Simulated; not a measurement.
# I_Cl (−1) in a 54-atom cell of NaCl (Fm-3m), part 2 of 2

Aim: the structure, spin and electronic states of I_Cl in NaCl (Fm-3m) with charge −1. The model is a cell of 54 host atoms with 1 Cl taken out and 1 I put in.

Plane-wave PAW DFT, PBEsol; relaxation and single points of a defect supercell at fixed charge in a uniform background.

So far: The structure; Relaxation, PBEsol.

## 3. Single point

Level of this step: plane-wave PAW DFT, PBEsol; single point of a charged defect supercell on the structure relaxed with PBEsol; PAW set soft_1.

The relaxed structure is kept and the sampling changed to a 2×2×2 shifted mesh. This run also reports how far each state near the gap is spread, and the spin density at the nuclei.

The sampling is now a 2×2×2 shifted mesh.

qm1_M1.point/input.yaml reads:

```yaml
crystal:
  checkpoint: "../qm1_M1.relax.run"
  host: checkpoint
total_charge: -1
basis:
  ecutwfc: 420
  xc_grid: 2
hamiltonian:
  xc: pbesol
  pseudopotentials: { kind: paw, paw: { folder: soft_1 }, xc_functional: pbe }
kpoints:
  mp_grid: { grid: [2, 2, 2], shift: [0.5, 0.5, 0.5] }
magnetization:
  spin_polarized: true
  initial_magnetization: 1
  spin_locking: { lock_magnetization: hard }
scf:
  occupations: { method: fermi_dirac, width: 0.01 }
  max_iter: 80
output:
  forces: true
  eigenvalues: true
  charged_corrections:
    epsilon: 2.56
    static_epsilon: 6.02
    defect_position: [0.5, 0.5, 0.5]
  eigenstates: { localisation: true }
  populations: true
  efg: {}
  band_densities: [{ bands: [v1, v1] }, { bands: [c1, c1] }]
  write_density: true
  write_potential: true
  volumetric_format: npy
checkpoint:
  read: "../qm1_M1.relax.run"
  write: "../qm1_M1.point.run"
  compress: false
  write_wavefunctions: false
  write_every: 100000
```

Run with:

```
$ dft run input.yaml --threads 4 --pin off --max-ram 7536MiB --backend cpu --events-out ev --progress --plain --runs-dir out
```

Numbers of over 12 decimals in the logs are rounded to 6 here.

Log:

```text
[...]
crystal.checkpoint: the structure is that of <dir>, a `relax` run, at its step 4: its result, under pbesol at a charge of -1 e; 54 atoms read, 0 with a starting moment; crystal.structure_sha256 for this input is
I: output.efg is read without spin–orbit coupling, which moves field gradients at and beside such atoms by some per cent and up to a factor of two; PAW files take it under magnetization.noncollinear and magnetization.spin_orbit
[...]
Crystal: 54 atoms, lattice volume = 1186.628 Å³
Basis set: ecut = 420 eV, 23289 PW (Γ), exchange–correlation on 160×160×160 points (8 copies of the dense FFT grid, shifted against one another)
Bands: 276, of which v1, the nominal top of the filled ones, is band 222 counted from 1 (221 counted from 0)
Symmetry: 1 space group operations
[...]
k-points: 4 of 8 (time reversal used)
[...]
Stability of the state it starts from, as read at its close in the collinear treatment: not read negative (Ritz values of 1 − χ₀K, real part plus size of imaginary part, from 1.0 to 1.3, by its mixing steps under no symmetry); [...]
Starting moments: Σ|m| = 1 μB on 54 of 54 sites; this step starts from the density that it was given
[...]
iter 1 solved again at ethr=2.01e-7 eV; its pass at ethr=3.10e-3 eV (dr2=8.88e-4 eV) is discarded
SCF iter   1: F=—  HF=-74950.869572 eV  |F-HF|=—  |Δ(HF+E_count)|=         —  Δρ=1.88e-4 (↑1.26e-4 ↓1.88e-4)  dr2=1.58e-3  dr2_m=8.89e-5  M=1.000 μB ∫|m|=1.016 μB  β_m=0.30  ethr=2.01e-7  ⟨swp⟩=9.0  Hψ=17803  notcnv=0  defer=83
eigensolver tolerance schedule calibrated: the retry pair's looser diagonalisation under-reported the residual by θ = 0.44 (0.10/decade); [...]
[...]
SCF iter   2: F=—  HF=-74950.869406 eV  |F-HF|=—  |Δ(HF+E_count)|=   1.67e-4  Δρ=1.27e-4 (↑8.16e-5 ↓1.27e-4)  dr2=6.43e-4  dr2_m=5.14e-5  M=1.000 μB ∫|m|=1.015 μB  β_m=0.56  ethr=2.01e-7  ⟨swp⟩=3.4  Hψ=3193  notcnv=0  defer=31
[...]
SCF iter   6: F=-74950.870295 eV  HF=-74950.870295 eV  |F-HF|=1.89e-10  |Δ(HF+E_count)|=   2.82e-8  Δρ=3.59e-7 (↑3.59e-7 ↓3.57e-7)  dr2=4.09e-9  dr2_m=2.80e-10  M=1.000 μB ∫|m|=1.015 μB  ethr=8.00e-12  ⟨swp⟩=8.5  Hψ=11861  notcnv=0
SCF 1 converged in 6 iterations: F = -74950.870295 eV  dr2 = 4.09e-9
[...]
SCF converged after 6 iterations
[...]
Magnetization: 1.0000 μB (222.0000 up, 221.0000 down)
Absolute magnetization: 1.0149 μB (∫|ρ↑−ρ↓|, with the PAW one-centre terms)
[...]
Per-site moments (μB) at R_I (Å): [(0.00643542, 1.133720), (0.00472586, 1.154438), (0.00759674, 1.145943), [... 51 left out ...]
Free energy (F): -74950.870295 eV
[...]
Internal energy: -74950.870295 eV  (E = F + TS)
E sigma→0 (E₀):  -74950.870295 eV
Fermi energy:    6.863317 (↑ 7.324768, ↓ 4.264799) eV
[...]
--- Forces (eV/Å), atoms counted from 1 ---
  atom   1  Na    -0.00044339     0.00032403     0.00008300
  atom   2  Cl     0.00066451     0.00109069     0.00108651
  [... 21 atoms left out ...]
  atom  24  Cl    -0.00006091    -0.00485351     0.00352322
  [... 3 atoms left out ...]
  atom  28  I     -0.00122592     0.00065204    -0.00052709
  atom  29  Na     0.00113216     0.00090342    -0.00388916
  atom  30  Cl    -0.00172788    -0.00236159     0.00012979
  [... 2 atoms left out ...]
  atom  33  Na    -0.00041770    -0.00305185     0.00057259
  [... 1 atom left out ...]
  atom  35  Na     0.00325106    -0.00003455    -0.00169815
  [... 9 atoms left out ...]
  atom  45  Na    -0.00380662    -0.00023853     0.00003255
  atom  46  Cl     0.00044270    -0.00193398    -0.00184930
  atom  47  Na    -0.00073561     0.00323035    -0.00026405
  [... 3 atoms left out ...]
  atom  51  Na     0.00074874    -0.00242523     0.00351583
  [... 3 atoms left out ...]
  max |Σ_I F_I| component: 1.20e-6 eV/Å
--- PAW observables at the nuclei: V_zz in 10²¹ V/m², potentials from the cell's mean, atoms counted from 1 ---
  [... 46 lines on atoms farther from the defect left out ...]
  atom  24  Cl V_zz =    -0.879286   η = 0.7770   by run symmetry: allowed
            electrostatic potential = -1772.868905 V   contact ρ = 24196.560343 e/Å³   contact ρ_s (e/Å³): all electrons +0.779964, valence +0.784968
  [... 6 lines on atoms farther from the defect left out ...]
  atom  28  I  V_zz =    +0.287917   η = 0.0352   by run symmetry: allowed
[...]
atom  29  Na V_zz =    -0.347897   η = 0.0250   by run symmetry: allowed
[...]
atom  30  Cl V_zz =    -0.820557   η = 0.7282   by run symmetry: allowed
[...]
atom  33  Na V_zz =    -0.348105   η = 0.0218   by run symmetry: allowed
[...]
atom  35  Na V_zz =    -0.350030   η = 0.0224   by run symmetry: allowed
[...]
atom  45  Na V_zz =    -0.347620   η = 0.0234   by run symmetry: allowed
[...]
atom  46  Cl V_zz =    -0.818307   η = 0.7264   by run symmetry: allowed
[...]
atom  47  Na V_zz =    -0.346972   η = 0.0233   by run symmetry: allowed
[...]
atom  51  Na V_zz =    -0.349903   η = 0.0224   by run symmetry: allowed
[...]
--- Charged-cell corrections in eV (Makov–Payne, q = -1.000 e, ε = 2.560 of the electrons, 6.020 with the ions) ---
[...]
E_corr1          = +0.767273  (monopole, q²α_M/2εL)
  F Makov-Payne    = n/a  (the rows are of the electrons' constant alone; dft place-levels tells what screens the charge)
[...]
--- Band table (eV; the first three rows and the last of 8) ---
[...]
[... further k-points left out ...]
--- Löwdin populations: 54 sites ---
  site symbol       q [e]    m [muB]
     0     Na      8.3453     0.0279
     1     Cl      7.6556     0.0089
  [... 21 atoms left out ...]
    23     Cl      7.6564     0.0082
  [... 3 atoms left out ...]
    27      I     17.5445     0.0112
    28     Na      8.3512     0.0220
    29     Cl      7.6565     0.0082
  [... 2 atoms left out ...]
    32     Na      8.3512     0.0220
  [... 1 atom left out ...]
    34     Na      8.3512     0.0220
  [... 9 atoms left out ...]
    44     Na      8.3512     0.0220
    45     Cl      7.6565     0.0083
    46     Na      8.3512     0.0220
  [... 3 atoms left out ...]
    50     Na      8.3512     0.0220
  [... 3 atoms left out ...]
  spilling = 0.002469 (of n_electrons = 443.000000)
--- Band densities, each state counted as filled ---
  window                                       electrons  max residual (eV)  cut levels
  bands: [v1, v1]                    1.000000 + 1.000000             2.3e-4           0
  bands: [c1, c1]                    1.000000 + 1.000000             2.4e-4           0
```

Run time: 3.1 min. Hardware: 4 threads of Arm Neoverse V2, shared host; peak memory 6 GiB.

Under PBEsol at a 2×2×2 shifted mesh the largest force component on this structure is 0.00 eV/Å.

From eigenstates.tsv, first k-point; energies on the run's zero. The participation number counts the atoms that a state is spread over, of 54; bands count from 0.

```
spin  band  energy (eV)  occupation  participation  largest share on  share
down   215        1.156        1.00           20.5               Cl2   0.09
down   216        1.248        1.00           26.3              Cl52   0.05
down   217        1.248        1.00           26.3              Cl20   0.05
down   218        1.829        1.00            2.6               I28   0.61
down   219        1.906        1.00            2.9               I28   0.58
down   220        1.906        1.00            2.9               I28   0.58
down   221        6.616        0.00           53.1              Na27   0.02
down   222        7.844        0.00           53.6               Cl2   0.02
down   223        8.287        0.00           50.4              Cl24   0.03
down   224        8.287        0.00           50.4              Cl12   0.03
down   225        8.302        0.00           51.0              Cl22   0.03
  up   216        1.240        1.00           26.3              Cl52   0.05
  up   217        1.241        1.00           26.3              Cl20   0.05
  up   218        1.823        1.00            2.6               I28   0.61
  up   219        1.899        1.00            2.9               I28   0.57
  up   220        1.900        1.00            2.9               I28   0.57
  up   221        6.547        1.00           53.1              Na27   0.02
  up   222        7.779        0.00           53.6               Cl2   0.02
  up   223        8.221        0.00           50.5              Cl24   0.03
  up   224        8.221        0.00           50.5              Cl12   0.03
  up   225        8.234        0.00           51.2              Cl22   0.03
  up   226        8.338        0.00           43.7               Cl2   0.04
```

Löwdin populations of the atoms near the centre, and their excess over far atoms of the same element, which can also hold differences between inequivalent host sites (the log counts sites from 0):

```
atom  distance from the centre (Å)  electrons  excess
 I28                          0.01     17.545       -
Na47                          2.97      8.351   0.007
Na35                          2.98      8.351   0.007
Na29                          2.98      8.351   0.007
Na51                          2.98      8.351   0.007
Na45                          2.98      8.351   0.007
Na33                          2.99      8.351   0.007
Cl30                          3.98      7.657   0.002
```

The atoms' spheres hold 0.31 of the 1 μB, none over 0.01 μB.

Contact couplings A = (2/3) μ0 ge μB gN μN ρs / (2S h), for each element's most abundant magnetic isotope:

```
atom  isotope  distance from the centre (Å)  contact spin density (e/Å³)  A (MHz)
 I28     127I                          0.01                         2.32    309.3
Cl50     35Cl                          5.65                        0.917     59.6
 Cl6     35Cl                          5.65                        0.917     59.6
Cl18     35Cl                          5.65                        0.917     59.6
Cl14     35Cl                          5.66                        0.917     59.6
Cl38     35Cl                          5.66                        0.917     59.6
Cl42     35Cl                          5.64                        0.917     59.6
Cl54     35Cl                          6.85                        0.898     58.3
 Cl2     35Cl                          6.85                        0.898     58.3
Cl52     35Cl                          6.86                        0.878     57.0
```

Valence density in the ac plane at fractional y = 0.500, through the centre, with atoms of Cl and I within 0.45 Å of it. It is the smooth field of the valence electrons, not physical close to the nuclei.

Ten steps, logarithmic in the rise over the least value, from '0' (0 e/Å³) to '9' (13 e/Å³), each cell a mean:
```
001110000000011100000000111000000
012333100000123332000001233310000
013555431000134554310001345543100
013554553100124545531001345455310
001355554200013555542000135555420
000124443200001244432100012454421
000001222100000012221000000122210
000000000000000000000000000000000
001110000000112110000000111000000
012332100001233332100001233310000
013555421001235775320001345543100
013554543100136999631001245455310
001355554200023799842100135555420
000134543200002356643100012455421
000001222100000122322100000122210
000000000000000001111000000000000
001110000000011100000000111000000
012333100000123321000001233210000
013455431000134554210001345543100
013454553100135545431001245455310
001355554200013555542000135555420
000124544210001345542100012455421
000001222100000012221000000122210
000000000000000000000000000000000
```
Columns run along a (11.9 Å), rows up along c (11.9 Å). Atoms in or near the plane, at fractional coordinates: Cl at (0.17, 0.17), Cl at (0.16, 0.50), Cl at (0.16, 0.83), Cl at (0.50, 0.16), I at (0.50, 0.50), Cl at (0.50, 0.83), Cl at (0.84, 0.16), Cl at (0.84, 0.50), Cl at (0.83, 0.83).

Electrostatic potential energy in the ac plane at fractional y = 0.500, through the centre, with atoms of Cl and I within 0.45 Å of it. With pseudopotentials it is smooth inside the atoms' cores, unlike the true potential.

Values in eV, 13 rows by 16 columns, each cell a mean:
```
  7   5   5   7   7   7   6   4   7   7   7   7   5   6   7   7
  7 -11 -30  -9   7   7   1 -29 -20   5   7   6 -21 -26  -1   7
  7   2 -25 -29   4   8   6 -15 -33  -7   7   7  -6 -31 -20   6
  7   7   6   3   7   8   7   7   4   5   7   7   7   4   3   7
  7   7   7   8   8   7   6   5   7   8   8   7   7   7   7   7
  7  -6 -16   1   8   7  -8 -25 -14   5   8   6 -12 -13   5   7
  7  -5 -34 -28   5   7  -2 -20 -12 -15   7   7 -14 -36 -18   7
  7   7  -1  -9   5   8   7  -2 -19 -11   6   7   7  -5  -6   6
  7   7   7   7   7   8   8   8   7   6   7   8   8   8   7   7
  7   1  -3   6   7   7   5  -3   4   7   8   7  -1   1   7   7
  7  -9 -36 -21   6   7   2 -32 -29   1   8   7 -21 -35  -9   7
  7   6 -13 -22   3   7   7  -5 -24  -5   7   7   2 -20 -16   6
  7   7   7   6   7   7   7   7   7   7   7   7   7   7   6   7
```
Columns run along a (11.9 Å; values clipped at the 3rd and 97th percentile), rows up along c (11.9 Å). Atoms in or near the plane, at fractional coordinates: Cl at (0.17, 0.17), Cl at (0.16, 0.50), Cl at (0.16, 0.83), Cl at (0.50, 0.16), I at (0.50, 0.50), Cl at (0.50, 0.83), Cl at (0.84, 0.16), Cl at (0.84, 0.50), Cl at (0.83, 0.83).

## 4. A variation

The first relaxation is repeated from another random start, with a change in its input.

qm1_M1.try0/input.yaml reads:

```yaml
crystal:
  lattice:
    - [0.0, 2.80096063, 2.80096063]
    - [2.80096063, 0.0, 2.80096063]
    - [2.80096063, 2.80096063, 0.0]
  atoms:
    - { symbol: Na, position: [0.0, 0.0, 0.0] }
    - { symbol: Cl, position: [0.5, 0.5, 0.5] }
  supercell: [3, 3, 3]
  defects: [{ substitution: { at: 27, symbol: I } }]
total_charge: -1
basis:
  ecutwfc: 420
  xc_grid: 2
hamiltonian:
  xc: pbesol
  pseudopotentials: { kind: paw, paw: { folder: soft_1 }, xc_functional: pbe }
kpoints:
  mp_grid: { grid: [1, 1, 1], shift: [0.25, 0.25, 0.25] }
magnetization:
  spin_polarized: true
  initial_magnetization: 1
  spin_locking: { lock_magnetization: hard }
scf:
  occupations: { method: fixed }
  max_iter: 80
output:
  forces: true
  charged_corrections:
    epsilon: 2.56
    static_epsilon: 6.02
    defect_position: [0.5, 0.5, 0.5]
relax:
  f_tol: 0.1
  max_steps: 40
  random_displacement: { amplitude: 0.05, seed: 3186 }
```

Log:

```text
[...]
Crystal: 54 atoms, lattice volume = 1186.628 Å³
Basis set: ecut = 420 eV, 23289 PW (Γ), exchange–correlation on 160×160×160 points (8 copies of the dense FFT grid, shifted against one another)
Bands: 276, of which v1, the nominal top of the filled ones, is band 222 counted from 1 (221 counted from 0)
Symmetry: 1 space group operations
k-points: 1
[...]
Starting moments: Σ|m| = 1 μB on 54 of 54 sites
[...]
SCF iter   1: F=—  HF=-74975.191915 eV  |F-HF|=—  |Δ(HF+E_count)|=         —  Δρ=3.61e-2 (↑3.40e-2 ↓3.61e-2)  dr2=5.04e1  dr2_m=1.69e-2  M=1.000 μB ∫|m|=1.000 μB  β_m=0.30  ethr=3.10e-3  ⟨swp⟩=6.0  Hψ=1524  notcnv=0  defer=102
[...]
SCF iter   8: F=-74950.483178 eV  HF=-74950.483178 eV  |F-HF|=4.90e-8  |Δ(HF+E_count)|=   1.50e-5  Δρ=4.00e-6 (↑4.00e-6 ↓4.00e-6)  dr2=4.79e-7  dr2_m=4.59e-11  M=1.000 μB ∫|m|=1.035 μB  ethr=1.71e-9  ⟨swp⟩=3.0  Hψ=1166  notcnv=0
SCF 1 converged in 8 iterations: F = -74950.483178 eV  dr2 = 4.79e-7
[...]
relax step   1: F+E_penalty+E_count = -74950.48317773 eV  Δ(F+E_penalty+E_count) = +0.000e0 eV  max|allowed force component| = 9.781e-1 eV/Å  Δτ_max = 0.0000 Å  (8 SCF iters, dr2 threshold 1.00e-4 eV, accepted)
[...]
relax step   2: F+E_penalty+E_count = -74950.92153829 eV  Δ(F+E_penalty+E_count) = -4.384e-1 eV  max|allowed force component| = 1.092e-1 eV/Å  Δτ_max = 0.1991 Å  (5 SCF iters, dr2 threshold 5.98e-5 eV, accepted)
[...]
[... 1 atom left out ...]
  atom  32  Cl    -0.00188571     0.01371852    -0.01114418
  atom  33  Na     0.00016463    -0.01253750    -0.00225554
  [... 1 atom left out ...]
  atom  35  Na     0.01648540    -0.00166876     0.00144992
  [... 9 atoms left out ...]
  atom  45  Na    -0.00934983    -0.00312212    -0.00034590
  [... 1 atom left out ...]
  atom  47  Na     0.00091399     0.00666238     0.00237962
  [... 3 atoms left out ...]
  atom  51  Na    -0.00007383    -0.00170352     0.00533733
  [... 3 atoms left out ...]
  max |Σ_I F_I| component: 4.57e-5 eV/Å
--- Charged-cell corrections in eV (Makov–Payne, q = -1.000 e, ε = 6.020) ---
[...]
E_corr1          = +0.326282  (monopole, q²α_M/2εL)
[...]
--- Band table (eV) ---
[...]
--- Relaxed structure (3 steps of the walk, 3 accepted, 0 SCFs on fresh bases) ---
  F+E_penalty+E_count = -74950.96815253 eV   max|allowed force component| = 1.808e-2 eV/Å
  atoms:
    - { symbol: Na, position: [0.000817, -0.000243, -0.000328] }
    - { symbol: Cl, position: [0.166910, 0.166187, 0.166016] }
    [... 9 atoms left out ...]
    - { symbol: Cl, position: [0.164404, 0.499616, 0.835826] }
    [... 15 atoms left out ...]
    - { symbol: I, position: [0.500741, 0.499520, 0.499776] }
    - { symbol: Na, position: [0.323220, 0.322298, 0.676999] }
    - { symbol: Cl, position: [0.500556, 0.499450, 0.835719] }
    [... 1 atom left out ...]
    - { symbol: Cl, position: [0.500410, 0.835703, 0.163871] }
    - { symbol: Na, position: [0.323288, 0.676884, 0.322735] }
    [... 1 atom left out ...]
    - { symbol: Na, position: [0.323256, 0.676499, 0.677051] }
    [... 9 atoms left out ...]
    - { symbol: Na, position: [0.677960, 0.322309, 0.322518] }
    [... 1 atom left out ...]
    - { symbol: Na, position: [0.678117, 0.322001, 0.677055] }
    [... 3 atoms left out ...]
    - { symbol: Na, position: [0.678089, 0.676990, 0.322208] }
    [... 3 atoms left out ...]
[key lines of the parts left out:]
SCF converged after 7 iterations
Magnetization: 1.0000 μB (222.0000 up, 221.0000 down)
Free energy (F): -74950.968153 eV
Fermi energy:    6.550895 (↑ 6.550895, ↓ 1.908677) eV
```

The job ended after 68 s (4 threads; peak memory 3.2 GiB; 4.4 min of CPU time).

What was changed: loose forces. The energy moves by 1.1 meV alone, so this change doesn't matter here.

From the caveats of place-levels on the PBEsol run of this state at a 2×2×2 shifted mesh, each cut to its opening words:

- charge −1 (1 μB): it parts from the run at its places by a charge that spreads by about 3.8 Å along one vector (1.7 Å or more is wide), by its potential at epsilon 2.56, taken [...]
- charge −1 (1 μB): a band-filling correction moves a carrier to the host's band edge, which changes its energy by -0.830 eV
- charge −1 (1 μB): its alignment with the host at atomic sites is doubtful: the cell is too small to show whether the defect's potential has decayed: take a larger one
- charge −1 (1 μB): its moments are held at its close (magnetization.spin_locking), by a field of 0.247 eV a Bohr magneton, and its energy and levels are of the state that this [...]

## 5. What came out

```
charge                                                                 : −1
total moment                                                           : 1.00 μB, locked in the input
energy gained in the first finished relaxation of this state as set up : 0.50 eV, from the randomly displaced start
largest displacement from the ideal sites                              : 0.18 Å
neighbours of I28                                                      : Na 2.98, Na 2.98, Na 2.98, Na 2.98, Na 2.98, Na 2.98 Å
move of I28 off its site                                               : 0.00 Å
states at the filling edge                                             : highest filled above lowest empty
```

In words: At charge −1 the cell relaxes by 0.50 eV from its start (a figure that depends in part on that start) in its first finished relaxation; after the last one (PBEsol) atoms stand up to 0.18 Å from the ideal sites. place-levels (PBEsol) holds charge −1 at 1 μB, and puts (0/−1) at 5.06 eV (with band filling) above the valence top, with a gap of 5.01 eV. The energy fell by 0.499 eV from the randomly displaced start; against the sites as typed, Na35 ends farthest off, by 0.18 Å, once the mean shift is taken out. Against a neutral run at the same places, place-levels reads the difference in charge as wide (3.77 Å where it is widest against the cell, wide from 1.68 Å); the carrier so read can be that of either run. Under PBEsol at a 2×2×2 shifted mesh, the highest filled level lies above the lowest empty one, over k-points or spin channels, under a smearing of 0.01 eV. Under PBEsol at a 2×2×2 shifted mesh, the place-levels run that reads this state adds a band-filling term of -0.83 eV, which it does where it finds carriers beyond a band edge of the host. Under PBEsol the spin or a carrier reads as spread out; as far as it is, those hyperfine couplings shrink as the cell grows and aren't those of a centre alone. What this leaves open: PBEsol makes the gap too small and tends to spread out bound carriers; spin–orbit coupling, which can matter with heavy atoms, is left out.

[Logs are printed without paths, hosts, clocks, repeated set-up lines and the standing remarks that a program may print on its own settings, such as how far it seeks lower states.]

[Hosts, paths, dates, database ids (printed as entryN), source tags and the programs' standing remarks are cut or masked in the printed files.]

[A defect's name tells the site on which it was built; relaxed atoms can leave that site.]

[For some hosts the program warned that the k-mesh of the response run may be too coarse for force constants and the static dielectric constant; such warnings are not shown here.]
